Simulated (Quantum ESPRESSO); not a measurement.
# Angle-resolved view of monolayer P, strain +3 %, part 2 of 5

How far below the vacuum do the levels of monolayer P, strain +3 % lie, and where along the normal do they sit?

Quantum ESPRESSO 7.5; DFT, PBEsol, plane waves, ultrasoft GBRV pseudopotentials, scalar-relativistic.

So far: The starting structure; Relaxation.

### 3. Self-consistent run

The self-consistent run comes first.

Contents of scf.in:

```
&control
  calculation = 'scf'
  prefix = 'pes'
  outdir = './tmp'
  pseudo_dir = './pp'
  tprnfor = .true.
/
&system
  ibrav = 0
  nat = 4
  ntyp = 1
  ecutwfc = 40.0
  ecutrho = 200.0
  occupations = 'smearing'
  nbnd = 18
  smearing = 'fd'
  degauss = 0.00147
/
&electrons
  conv_thr = 2.4e-08
  mixing_beta = 0.3
  electron_maxstep = 120
  mixing_mode = 'local-TF'
/
ATOMIC_SPECIES
P 30.9738 p_pbesol_v1.5.uspp.F.UPF
CELL_PARAMETERS angstrom
 4.510679010 0.000000000 0.000000000
 0.000000000 3.415892110 0.000000000
 0.000000000 0.000000000 17.130769500
ATOMIC_POSITIONS crystal
P 0.412472100 0.000000000 0.561083560
P 0.087527900 0.500000000 0.561083560
P 0.912472100 0.500000000 0.438916440
P 0.587527900 0.000000000 0.438916440
K_POINTS automatic
6 8 1 0 0 0
```

Run with:

```sh
OMP_NUM_THREADS=1 mpirun -n 4 pw.x -nk 4 -in scf.in > scf.out
```

Log:

```text
[banner, memory and clock lines left out]
Program PWSCF v.7.5 starts

          URL

     Message from routine setup:
     using ibrav=0 with symmetry is DISCOURAGED, use correct ibrav instead

     G-vector sticks info

     bravais-lattice index     =            0
     lattice parameter (alat)  =       8.5239  a.u.
     unit-cell volume          =    1781.2281 (a.u.)^3
     number of atoms/cell      =            4
     number of atomic types    =            1
     number of electrons       =        20.00
     number of Kohn-Sham states=           18
     kinetic-energy cutoff     =      40.0000  Ry
     charge density cutoff     =     200.0000  Ry
     scf convergence threshold =      2.4E-08
     mixing beta               =       0.3000
     number of iterations used =            8  local-TF  mixing
     Exchange-correlation= SLA  PW   PSX  PSC
                           (   1   4  10   8   0   0   0)

     celldm(1)=   8.523948  celldm(2)=   0.000000  celldm(3)=   0.000000
     celldm(4)=   0.000000  celldm(5)=   0.000000  celldm(6)=   0.000000

     crystal axes: (cart. coord. in units of alat)
               a(1) = (   1.000000   0.000000   0.000000 )
               a(2) = (   0.000000   0.757290   0.000000 )
               a(3) = (   0.000000   0.000000   3.797825 )

     reciprocal axes: (cart. coord. in units 2 pi/alat)
               b(1) = (  1.000000  0.000000  0.000000 )
               b(2) = (  0.000000  1.320498  0.000000 )
               b(3) = (  0.000000  0.000000  0.263309 )

     PseudoPot. # 1 for P  read from file:
     ./pp/p_pbesol_v1.5.uspp.F.UPF
     Pseudo is Ultrasoft + core correction, Zval =  5.0
     Generated by new atomic code, or converted to UPF format
     Using radial grid of  903 points,  6 beta functions with:
                l(1) =   0
                l(2) =   0
                l(3) =   1
                l(4) =   1
                l(5) =   2
                l(6) =   2
     Q(r) pseudized with  8 coefficients,  rinner =    1.300   1.300   1.300
                                                       1.300   1.300

     atomic species   valence    mass     pseudopotential
     P                 5.00    30.97380     P ( 1.00)

      8 Sym. Ops., with inversion, found ( 4 have fractional translation)

   Cartesian axes

     site n.     atom                  positions (alat units)
         1        P      tau(   1) = (   0.4124721   0.0000000   2.1308972  )
         2        P      tau(   2) = (   0.0875279   0.3786450   2.1308972  )
         3        P      tau(   3) = (   0.9124721   0.3786450   1.6669278  )
         4        P      tau(   4) = (   0.5875279   0.0000000   1.6669278  )

     number of k points=    20  Fermi-Dirac smearing, width (Ry)=  0.0015
                       cart. coord. in units 2pi/alat
        k(    1) = (   0.0000000   0.0000000   0.0000000), wk =   0.0416667
        k(    2) = (   0.0000000   0.1650623   0.0000000), wk =   0.0833333
        k(    3) = (   0.0000000   0.3301245   0.0000000), wk =   0.0833333
        k(    4) = (   0.0000000   0.4951868   0.0000000), wk =   0.0833333
        k(    5) = (   0.0000000  -0.6602490   0.0000000), wk =   0.0416667
        k(    6) = (   0.1666667   0.0000000   0.0000000), wk =   0.0833333
        k(    7) = (   0.1666667   0.1650623   0.0000000), wk =   0.1666667
        k(    8) = (   0.1666667   0.3301245   0.0000000), wk =   0.1666667
        k(    9) = (   0.1666667   0.4951868   0.0000000), wk =   0.1666667
        k(   10) = (   0.1666667  -0.6602490   0.0000000), wk =   0.0833333
        k(   11) = (   0.3333333   0.0000000   0.0000000), wk =   0.0833333
        k(   12) = (   0.3333333   0.1650623   0.0000000), wk =   0.1666667
        k(   13) = (   0.3333333   0.3301245   0.0000000), wk =   0.1666667
        k(   14) = (   0.3333333   0.4951868   0.0000000), wk =   0.1666667
        k(   15) = (   0.3333333  -0.6602490   0.0000000), wk =   0.0833333
        k(   16) = (  -0.5000000   0.0000000   0.0000000), wk =   0.0416667
        k(   17) = (  -0.5000000   0.1650623   0.0000000), wk =   0.0833333
        k(   18) = (  -0.5000000   0.3301245   0.0000000), wk =   0.0833333
        k(   19) = (  -0.5000000   0.4951868   0.0000000), wk =   0.0833333
        k(   20) = (  -0.5000000  -0.6602490   0.0000000), wk =   0.0416667

     Dense  grid:    85059 G-vectors     FFT dimensions: (  40,  30, 150)

     Smooth grid:    60829 G-vectors     FFT dimensions: (  36,  30, 135)

     Initial potential from superposition of free atoms

     starting charge      19.9994, renormalised to      20.0000

     negative rho (up, down):  1.157E-04 0.000E+00
     Starting wfcs are   16 randomized atomic wfcs +    2 random wfcs

     per-process dynamical memory:    61.6 Mb

     Self-consistent Calculation

     iteration #  1     ecut=    40.00 Ry     beta= 0.30
     Davidson diagonalization with overlap
     ethr =  1.00E-02,  avg # of iterations =  5.3

     Threshold (ethr) on eigenvalues was too large:
     Diagonalizing with lowered threshold

     Davidson diagonalization with overlap
     ethr =  2.89E-04,  avg # of iterations =  3.2

     negative rho (up, down):  6.398E-06 0.000E+00

     total energy              =     -61.90029878 Ry
     estimated scf accuracy    <       0.05855477 Ry

     iteration #  2     ecut=    40.00 Ry     beta= 0.30
     Davidson diagonalization with overlap
     ethr =  2.93E-04,  avg # of iterations =  1.1

     total energy              =     -61.88994722 Ry
     estimated scf accuracy    <       0.03624620 Ry

     iteration #  3     ecut=    40.00 Ry     beta= 0.30
     Davidson diagonalization with overlap
     ethr =  1.81E-04,  avg # of iterations =  3.6

     total energy              =     -61.89150288 Ry
     estimated scf accuracy    <       0.00144149 Ry

     iteration #  4     ecut=    40.00 Ry     beta= 0.30
     Davidson diagonalization with overlap
     ethr =  7.21E-06,  avg # of iterations =  6.2

     total energy              =     -61.89141315 Ry
     estimated scf accuracy    <       0.00091748 Ry

     iteration #  5     ecut=    40.00 Ry     beta= 0.30
     Davidson diagonalization with overlap
     ethr =  4.59E-06,  avg # of iterations =  4.8

     total energy              =     -61.89143501 Ry
     estimated scf accuracy    <       0.00029430 Ry

     iteration #  6     ecut=    40.00 Ry     beta= 0.30
     Davidson diagonalization with overlap
     ethr =  1.47E-06,  avg # of iterations =  4.8

     negative rho (up, down):  1.211E-05 0.000E+00

     total energy              =     -61.89146433 Ry
     estimated scf accuracy    <       0.00021284 Ry

     iteration #  7     ecut=    40.00 Ry     beta= 0.30
     Davidson diagonalization with overlap
     ethr =  1.06E-06,  avg # of iterations =  5.1

     negative rho (up, down):  1.767E-04 0.000E+00

     total energy              =     -61.89151089 Ry
     estimated scf accuracy    <       0.00004475 Ry

     iteration #  8     ecut=    40.00 Ry     beta= 0.30
     Davidson diagonalization with overlap
     ethr =  2.24E-07,  avg # of iterations =  4.7

     negative rho (up, down):  4.957E-04 0.000E+00

     total energy              =     -61.89159398 Ry
     estimated scf accuracy    <       0.00002733 Ry

     iteration #  9     ecut=    40.00 Ry     beta= 0.30
     Davidson diagonalization with overlap
     ethr =  1.37E-07,  avg # of iterations =  5.7

     negative rho (up, down):  2.926E-04 0.000E+00

     total energy              =     -61.89160148 Ry
     estimated scf accuracy    <       0.00000219 Ry

     iteration # 10     ecut=    40.00 Ry     beta= 0.30
     Davidson diagonalization with overlap
     ethr =  1.09E-08,  avg # of iterations =  4.7

     negative rho (up, down):  2.850E-04 0.000E+00

     total energy              =     -61.89160350 Ry
     estimated scf accuracy    <       0.00000036 Ry

     iteration # 11     ecut=    40.00 Ry     beta= 0.30
     Davidson diagonalization with overlap
     ethr =  1.80E-09,  avg # of iterations =  3.4

     negative rho (up, down):  3.030E-04 0.000E+00

     End of self-consistent calculation

          k = 0.0000 0.0000 0.0000 (  7661 PWs)   bands (ev):

   -16.4667 -13.8054 -10.7118  -7.1385  -6.0637  -6.0075  -5.3817  -3.6484
    -3.0820  -1.5283  -0.5151  -0.5117   0.5130   1.4282   2.9609   3.0023
     4.0381   4.2558

          k = 0.0000 0.1651 0.0000 (  7653 PWs)   bands (ev):

   -16.2950 -13.6249 -10.8647  -7.0105  -6.4353  -6.0827  -5.8560  -4.2446
    -3.0367  -1.6141  -0.3535   0.6398   0.7411   1.6360   3.1319   3.1559
     3.4921   3.9247

          k = 0.0000 0.3301 0.0000 (  7607 PWs)   bands (ev):

   -15.7857 -13.0862 -11.4885  -7.7944  -6.8310  -6.6668  -5.4220  -4.4382
    -3.1037  -2.0658  -0.3408   0.1061   1.4818   1.9511   2.8195   3.7322
     3.8173   3.8705

          k = 0.0000 0.4952 0.0000 (  7593 PWs)   bands (ev):

   -14.9588 -12.6126 -12.1977  -9.4687  -6.8082  -6.3044  -4.7949  -4.2018
    -3.5450  -2.8449  -0.2931   0.1835   0.3292   1.1970   1.7711   3.2396
     4.6353   4.7852

          k = 0.0000-0.6602 0.0000 (  7580 PWs)   bands (ev):

   -13.8622 -13.8622 -10.9778 -10.9778  -6.3918  -6.3918  -4.2490  -4.2490
    -3.5462  -3.5462  -0.2376  -0.2376   0.5674   0.5674   2.1062   2.1062
     5.1691   5.1692

          k = 0.1667 0.0000 0.0000 (  7623 PWs)   bands (ev):

   -16.3236 -14.0043 -10.7443  -7.8215  -5.7580  -5.4666  -5.2680  -3.7458
    -2.5171  -2.2947  -0.3792   0.1726   0.1922   1.3040   3.1610   3.3432
     3.5237   3.8295

          k = 0.1667 0.1651 0.0000 (  7628 PWs)   bands (ev):

   -16.1531 -13.8333 -10.8308  -7.7911  -6.3221  -5.9314  -5.0038  -4.5062
    -2.6223  -2.2876   0.2250   0.6449   0.8546   1.5449   2.6220   3.3516
     3.4319   3.9155

          k = 0.1667 0.3301 0.0000 (  7616 PWs)   bands (ev):

   -15.6482 -13.3428 -11.2802  -8.2198  -7.1686  -6.4985  -4.7620  -4.6844
    -3.1355  -2.4168   0.2685   0.4372   1.0757   2.1065   3.3561   3.6275
     3.6360   3.9479

          k = 0.1667 0.4952 0.0000 (  7591 PWs)   bands (ev):

[...]
4.2928   4.8261

          k = 0.1667-0.6602 0.0000 (  7586 PWs)   bands (ev):

[...]
4.7966   4.7966

          k = 0.3333 0.0000 0.0000 (  7601 PWs)   bands (ev):

[...]
3.7475   4.1737

          k = 0.3333 0.1651 0.0000 (  7620 PWs)   bands (ev):

[...]
3.9444   4.1234

          k = 0.3333 0.3301 0.0000 (  7622 PWs)   bands (ev):

[...]
3.9388   4.5212

          k = 0.3333 0.4952 0.0000 (  7585 PWs)   bands (ev):

[...]
4.9200   5.1880

          k = 0.3333-0.6602 0.0000 (  7562 PWs)   bands (ev):

[...]
4.6179   4.6179

          k =-0.5000 0.0000 0.0000 (  7606 PWs)   bands (ev):

[...]
4.6168   4.6169

          k =-0.5000 0.1651 0.0000 (  7628 PWs)   bands (ev):

   -15.1179 -15.1179  -9.8730  -9.8730  -5.6888  -5.6888  -4.3498  -4.3498
    -2.5952  -2.5952   0.6704   0.6704   1.7406   1.7406   2.3733   2.3733
     4.8374   4.8374

          k =-0.5000 0.3301 0.0000 (  7594 PWs)   bands (ev):

   -14.6472 -14.6472  -9.9830  -9.9830  -7.0184  -7.0184  -4.3978  -4.3978
    -2.9854  -2.9854   1.1400   1.1400   2.0725   2.0725   3.6368   3.6368
     4.5446   4.5447

          k =-0.5000 0.4952 0.0000 (  7598 PWs)   bands (ev):

   -13.9553 -13.9553 -10.7319 -10.7319  -7.1466  -7.1466  -5.2468  -5.2468
    -2.9185  -2.9185   1.2089   1.2089   1.9971   1.9971   4.1224   4.1225
     5.0961   5.0961

          k =-0.5000-0.6602 0.0000 (  7540 PWs)   bands (ev):

   -13.4838 -13.4838 -11.3397 -11.3397  -6.4574  -6.4574  -6.2628  -6.2628
    -2.7222  -2.7222   0.8556   0.8556   2.4679   2.4679   3.9560   3.9560
     4.7278   4.7278

     the Fermi energy is    -0.9871 ev

!    total energy              =     -61.89160365 Ry
     estimated scf accuracy    <       0.00000002 Ry
     smearing contrib. (-TS)   =      -0.00000000 Ry
     internal energy E=F+TS    =     -61.89160365 Ry

     The total energy is F=E-TS. E is the sum of the following terms:
     one-electron contribution =    -274.46028669 Ry
     hartree contribution      =     140.71909057 Ry
     xc contribution           =     -23.32458681 Ry
     ewald contribution        =      95.17417929 Ry

     convergence has been achieved in  11 iterations

     negative rho (up, down):  3.030E-04 0.000E+00

     Forces acting on atoms (cartesian axes, Ry/au):

     atom    1 type  1   force =     0.00118601    0.00000000    0.00029116
     atom    2 type  1   force =    -0.00118601   -0.00000000    0.00029116
     atom    3 type  1   force =     0.00118601    0.00000000   -0.00029116
     atom    4 type  1   force =    -0.00118601    0.00000000   -0.00029116

     Total force =     0.002442     Total SCF correction =     0.000145

     XML data file, charge density, pseudopotentials, collected wavefunctions

                                        0.00s GPU  (     326 calls)
```

Run time: 24 s. Hardware: 4 MPI ranks of Arm Neoverse V1, shared host; 94 s of CPU time.

Numbers from this step:

```yaml
free_energy: -842.0782 eV
fermi_energy: -0.9871 eV
```

### 4. Planar potential and vacuum level

pp.x writes the bare plus Hartree potential and average.x takes its planar mean, whose flat part in the vacuum is the vacuum level.

Contents of pp.in:

```
&inputpp
  prefix = 'pes'
  outdir = './tmp'
  filplot = 'v.dat'
  plot_num = 11
/
```

Contents of average.in:

```
1
v.dat
1.0
400
3
3.779
```

Run with:

```sh
OMP_NUM_THREADS=1 pp.x -in pp.in > pp.out
OMP_NUM_THREADS=1 average.x < average.in > average.out
```

Log:

```text
[banner, memory and clock lines left out]
Program POST-PROC v.7.5 starts

          URL

     ./tmp/pes.save/

     IMPORTANT: XC functional enforced from input :
     Exchange-correlation= PBESOL
                           (   1   4  10   8   0   0   0)
     Any further DFT definition will be discarded
     Please, verify this is what you really want

     G-vector sticks info

     negative rho (up, down):  3.030E-04 0.000E+00

     Calling punch_plot, plot_num =  11
     Writing data to file  v.dat
     Message from routine chdens:
     namelist plot not found or invalid, exiting
```

Run time: 1.7 s. Hardware: 1 MPI rank.

Numbers from this step:

```yaml
ionisation_potential_upper_face: 5.017 eV
upper_vacuum_level_less_the_lowest_empty_level_kohn_sham_affinity: 4.004 eV
ionisation_potential_lower_face: 5.017 eV
```

From the valence-band maximum. Planar mean, electrostatic potential against z:

| z (Å) | planar mean, electrostatic potential (eV) |
| --- | --- |
| 0 | 5.02 |
| 1 | 5.02 |
| 2 | 5.02 |
| 3 | 5.02 |
| 4 | 5.02 |
| 5 | 4.99 |
| 6 | 4.40 |
| 7 | -6.23 |
| 8 | -8.12 |
| 9 | -4.84 |
| 10 | -9.92 |
| 11 | 4.10 |
| 12 | 4.97 |
| 13 | 5.01 |
| 14 | 5.02 |
| 15 | 5.02 |
| 16 | 5.02 |
| 17 | 5.02 |

[end of part 2 of 5]

[Logs are printed without paths, hosts, clocks, repeated set-up lines and the standing remarks that a program may print on its own settings, such as how far it seeks lower states.]

[Hosts, paths, dates, database ids (printed as entryN), source tags and the programs' standing remarks are cut or masked in the printed files.]

[Maps of the electrostatic potential energy from the unnamed code leave out the sawtooth potential of an applied field or a dipole correction, so their vacuum need not be flat; work functions include it.]
